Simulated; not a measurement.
# BAs (F-43m): ε∞ across the axis, mean against strain, fitted and tested on a withheld row

System: BAs (F-43m), 1 B and 1 As in the cell. From the study “BAs (F-43m) under biaxial strain in the (001) plane”.

Method: DFT PBE, scalar-relativistic, plane waves, PAW; PAW set soft_1. Settings shared by all rows: cutoff 420 eV. Only the zone centre was solved, so an instability at another wavevector cannot show here.

Stress is positive in compression; energies are extrapolated to zero smearing, and E0 is that at rest; the axis is the normal of the plane; the edges not held and the atoms are relaxed in each cell.

Computed values, one withheld:

```csv
strain (%),"ε∞ across the axis, mean"
-4,9.352
-3,9.459
-2,9.579
-1,9.712
0,9.859
1,?
2,10.197
3,10.392
4,10.605
```

What ε∞ across the axis, mean should the row at strain = 1 % hold? Fit a suitable law to the other rows.

**Law.** No simple law fixes how ε∞ follows the strain; it is smooth while the state stays the same, so a cubic is fitted. In symbols, ε∞ = c0 + c1 x + c2 x² + c3 x³, x in %.

**Fit.** Least squares on 8 rows gives c0 = 9.85838, c1 = 0.15387, c2 = 0.0074918 and c3 = 1.7320e-4.

```csv
strain (%),computed,fit,computed − fit
-4,9.352,9.3517,0.0003
-3,9.459,9.4595,-0.0005
-2,9.579,9.5792,-0.0002
-1,9.712,9.7118,0.0002
0,9.859,9.8584,0.0006
2,10.197,10.1975,-0.0005
3,10.392,10.3921,-0.0001
4,10.605,10.6048,0.0002
```

At zero strain ε∞ changes by 1.56 % for each percent of strain.

**Prediction.** At strain = 1 % the law predicts 10.0199. The computed value is 10.020, within one unit of its last digit of the prediction. The row lies between fitted rows, so this is an interpolation. The miss is of the size of the rounding of the printed values.

Wall times in the study that this comes from, which may hold more runs than are used here (PBE, BAs, 2 atoms, cutoff 420 eV), all on 4 threads of Arm Neoverse V2, shared host:

| run | k-mesh | runs | wall time |
| --- | --- | --- | --- |
| cell relaxation | 10×10×10 | 1 | 2 s |
| cell relaxation | 12×12×12 | 9 | 2.5 to 6.5 s each |
| DFPT phonons | 12×12×12 | 9 | 19 to 70 s each |

[Logs are printed without paths, hosts, clocks, repeated set-up lines and the standing remarks that a program may print on its own settings, such as how far it seeks lower states.]

[Hosts, paths, dates, database ids (printed as entryN), source tags and the programs' standing remarks are cut or masked in the printed files.]
